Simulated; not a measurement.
# Angle-resolved view of monolayer T-TaS2, part 3 of 3

Aim: the bands that angle-resolved photoemission would see on monolayer T-TaS2, and the vacuum level. The plain 1×1 cell leaves out the charge-density wave that the real sheet forms. Spin–orbit coupling is left out of the bands unless a step names it.

DFT, PBEsol, plane-wave PAW, scalar-relativistic; PAW set soft_1.

So far, work function, upper face (eV): step 2 (relaxing the atoms) 4.89.

## Step 3: Layer-resolved bands, DOS and potential (continued)

The intensity has structure finer than the step of the table below, so its rows give means over 0.5 eV, whole bins alone (the curve runs from -16.6 to 1.38 eV). Peaks (eV: height): S K-beta -3.92: 99.8, -2.73: 86.5; S K-beta, E along x -5.12: 86.9, -3.92: 98.8; S K-beta, E along y -5.12: 86.9, -3.92: 98.8; S K-beta, E along z -4.12: 107, -2.73: 106; S L2,3 -13.12: 98.7.

Shapes are the site's partial DOS without matrix elements, which overweights lines from ligand s bands. Intensity against emission energy less the core level's binding energy, zero at the Fermi level; means over each step; values in % of the unpolarised maximum:

```tsv
emission energy less the core level's binding energy (eV)	S K-beta	S K-beta, E along x	S K-beta, E along y	S K-beta, E along z	S L2,3	Ta L-beta5
-16.0	0.341	0.324	0.324	0.375	0.126	12.9
-15.5	0.422	0.385	0.385	0.494	0.237	15.0
-15.0	0.630	0.520	0.520	0.849	2.48	17.6
-14.5	1.03	0.841	0.841	1.42	8.81	20.5
-14.0	1.51	1.32	1.32	1.89	13.9	23.3
-13.5	2.12	1.91	1.91	2.53	50.1	25.5
-13.0	2.24	1.93	1.93	2.87	83.8	26.7
-12.5	1.44	1.18	1.18	1.96	25.1	26.7
-12.0	0.924	0.850	0.850	1.07	1.12	26.1
-11.5	0.863	0.843	0.843	0.903	0.344	25.3
-11.0	0.933	0.931	0.931	0.935	0.189	25.0
-10.5	1.06	1.08	1.08	1.04	0.121	25.5
-10.0	1.26	1.28	1.28	1.21	0.0861	26.8
-9.5	1.53	1.57	1.57	1.44	0.0655	29.0
-9.0	1.93	2.00	2.00	1.78	0.0528	32.4
-8.5	2.56	2.69	2.69	2.28	0.0453	37.0
-8.0	3.66	3.94	3.94	3.10	0.0423	43.0
-7.5	6.19	6.97	6.97	4.64	0.0472	50.6
-7.0	13.9	16.6	16.6	8.46	0.204	59.4
-6.5	27.5	31.5	31.5	19.4	1.07	69.2
-6.0	43.1	44.9	44.9	39.3	2.68	79.0
-5.5	65.1	68.4	68.4	58.7	3.19	88.0
-5.0	77.9	82.1	82.1	69.6	2.31	95.0
-4.5	79.6	73.7	73.7	91.4	2.31	99.1
-4.0	96.6	93.8	93.8	102	4.12	99.6
-3.5	81.2	83.0	83.0	77.5	2.76	96.7
-3.0	78.5	71.8	71.8	91.9	1.72	91.4
-2.5	82.6	74.0	74.0	99.8	1.85	84.9
-2.0	62.1	57.2	57.2	71.9	0.449	78.5
-1.5	31.3	31.4	31.4	31.2	0.235	72.4
-1.0	19.0	18.3	18.3	20.3	0.434	66.6
-0.5	16.0	14.2	14.2	19.3	0.516	60.4
0.0	9.53	8.13	8.13	11.7	0.237	53.7
0.5	4.47	3.97	3.97	5.21	0.0201	46.5
1.0	2.71	2.50	2.50	3.06	0.0105	39.6
```

Window up to 5.1 eV. Shell moments, by row:

```tsv
element	shell	occupied states an atom	centre of occupied part (eV)	rms width of occupied part (eV)	centre up to the window's top (eV)	rms width up to the window's top (eV)
S	3s	1.736	-12.21	2.935	-11.38	4.578
S	3p	4.349	-3.874	1.701	-2.496	3.153
Ta	6s	0.6507	-9.904	4.442	-6.047	7.247
Ta	6p*	0.2886	-4.632	3.413	2.153	4.061
Ta	5d	3.903	-4.733	3.541	-0.6732	4.344
```

The spectra weight each projected shell by its atomic cross section (Dirac–Hartree–Slater) and angular factor, for linear light with the analyser at 0° from the polarisation. Broadening, on top of any smearing of the DOS itself: a Gaussian of 0.45 eV and a Lorentzian of 0.2 eV plus 0 times the binding energy (full widths), Fermi edge at 77 K. Each atom is damped by exp[−depth/(λ cos θ)], θ = 30° from the normal, λ from the universal curve. The files freeze Ta 4f, so the spectra stop above those lines. Curves are cut 10 eV under the photon energy, above any shell that the free atom's threshold puts out of reach, or at the lower edge of the window: 11.2 eV at 21.2 eV, 16.6 eV at 40.8 eV, 16.6 eV at 900 eV, 16.6 eV at 1486.7 eV and 16.6 eV at 5950 eV. A star in tables and legends marks shells that hold the states left over by the projection (1.1 % of the filled ones), a stand-in for orbitals that the files don't project on. Dipole terms alone, which is rough above 3 keV; no background, satellites or final-state effects.

How the area divides among the shells (%):

```tsv
shell	21.2 eV	40.8 eV	900 eV	1486.7 eV	5950 eV
S 3s	0.0	16.8	38.2	38.5	45.5
S 3p	51.7	9.9	29.2	17.6	4.3
Ta 6s	0.0	0.1	1.2	1.6	5.0
Ta 5d	48.0	73.0	31.2	42.1	44.6
```

Cross sections used, in Mb an electron:

```tsv
shell	21.2 eV	40.8 eV	900 eV	1486.7 eV	5950 eV
S 3s	-	0.21	0.0028	9.8e-4	3.4e-5
S 3p	1.1	0.14	0.0011	2.5e-4	2.5e-6
Ta 6s	0.025	0.013	5.0e-4	2.3e-4	2.0e-5
Ta 5d	5.2	1.4	0.0029	0.0012	4.0e-5
```

Regions along c: top from 10.1 to 14.5 Å, middle from 8.4 to 9.6 Å.

States with weight above 0.08 nearest the zero at K of the zone, within the window kept, -6.9 to 4.5 eV (levels that the program groups as degenerate share a row):

```tsv
E (eV)	weight, total	weight, top	weight, middle	spin
-3.65	2.00	0.54	0.58	down
-3.65	2.00	0.54	0.58	up
-3.50	1.00	0.39	0.04	down
-3.50	1.00	0.39	0.04	up
1.30	1.00	0.06	0.60	down
1.30	1.00	0.06	0.60	up
1.65	2.00	0.32	1.02	down
1.65	2.00	0.32	1.02	up
4.41	2.00	0.37	0.83	down
4.41	2.00	0.37	0.83	up
```

States with weight above 0.08 nearest the zero at Γ of the zone, within the window kept, -6.9 to 4.5 eV (levels that the program groups as degenerate share a row):

```tsv
E (eV)	weight, total	weight, top	weight, middle	spin
-4.00	2.00	0.34	0.78	down
-4.00	2.00	0.34	0.78	up
-2.67	1.00	0.30	0.13	down
-2.67	1.00	0.30	0.13	up
-0.77	2.00	0.75	0.08	down
-0.77	2.00	0.75	0.08	up
0.04	2.00	0.15	1.10	down
0.04	2.00	0.15	1.10	up
0.41	1.00	0.23	0.25	down
0.41	1.00	0.23	0.25	up
```

States with weight above 0.08 nearest the zero at M of the zone, within the window kept, -6.9 to 4.5 eV (levels that the program groups as degenerate share a row):

```tsv
E (eV)	weight, total	weight, top	weight, middle	spin
-2.86	1.00	0.30	0.20	down
-2.86	1.00	0.30	0.20	up
-2.01	1.00	0.35	0.08	down
-2.01	1.00	0.35	0.08	up
-1.14	1.00	0.20	0.32	down
-1.14	1.00	0.20	0.32	up
2.47	1.00	0.01	0.84	down
2.47	1.00	0.01	0.84	up
3.03	1.00	0.04	0.69	down
3.03	1.00	0.04	0.69	up
```

The largest force component on a free atom is 0.174 eV/Å. The relaxation held a dispersion term that this run leaves out, so the two needn't agree; the term doesn't enter the levels. The work function differs by 0.16 eV from that of the relaxation's coarser mesh, a measure of the mesh error. The starting moments died away, so the state found is non-magnetic. At the Fermi level the DOS is 1.66 states/eV a cell, and on the broadened curves Ta 5d holds 70 % of the total there.

## Step 4: Summary of results

```yaml
work_function: 5.05 eV
```

The Fermi level of monolayer T-TaS2 lies 5.05 eV below the vacuum. At 21.2 eV the valence spectrum has its highest listed peaks within 10.8 eV at 0.5 eV (Ta 5d), 2.6 eV (S 3p), 4.0 eV (Ta 5d) and 5.2 eV (S 3p). At 1486.7 eV the valence spectrum has its highest listed peaks within 13 eV at 2.6 eV (mixed, S 3p leading), 4.0 eV (Ta 5d) and 5.2 eV (Ta 5d), and the deeper S 3s line at 13.2 eV is higher still. The shell named is the one with most of the intensity, cross sections included, not always the one with most states there. This material forms a charge-density wave below an ordering temperature, which the 1×1 cell can't hold. The in-plane lattice is the parent's, not this functional's own. Small or evenly spaced maxima in the DOS and spectra can be ripples of the k-mesh. Spin–orbit coupling is left out, which matters for the heavy atoms here.

What the underlying runs cost (TaS2, 3 atoms, cutoff 420 eV), all on 4 threads of Arm Neoverse V2, shared host:

| run | level | k-mesh | wall time |
| --- | --- | --- | --- |
| relaxation of atoms | PBEsol+D3(BJ), spin-polarised | 6×6×1 | 4.1 s |
| SCF, states at listed k-points and DOS | PBEsol, spin-polarised | 12×12×1 | 5.6 s |

[Logs are printed without paths, hosts, clocks, repeated set-up lines and the standing remarks that a program may print on its own settings, such as how far it seeks lower states.]

[Hosts, paths, dates, database ids (printed as entryN), source tags and the programs' standing remarks are cut or masked in the printed files.]

[Maps of the electrostatic potential energy from the program leave out the sawtooth potential of an applied field or a dipole correction, so their vacuum need not be flat; work functions include it.]
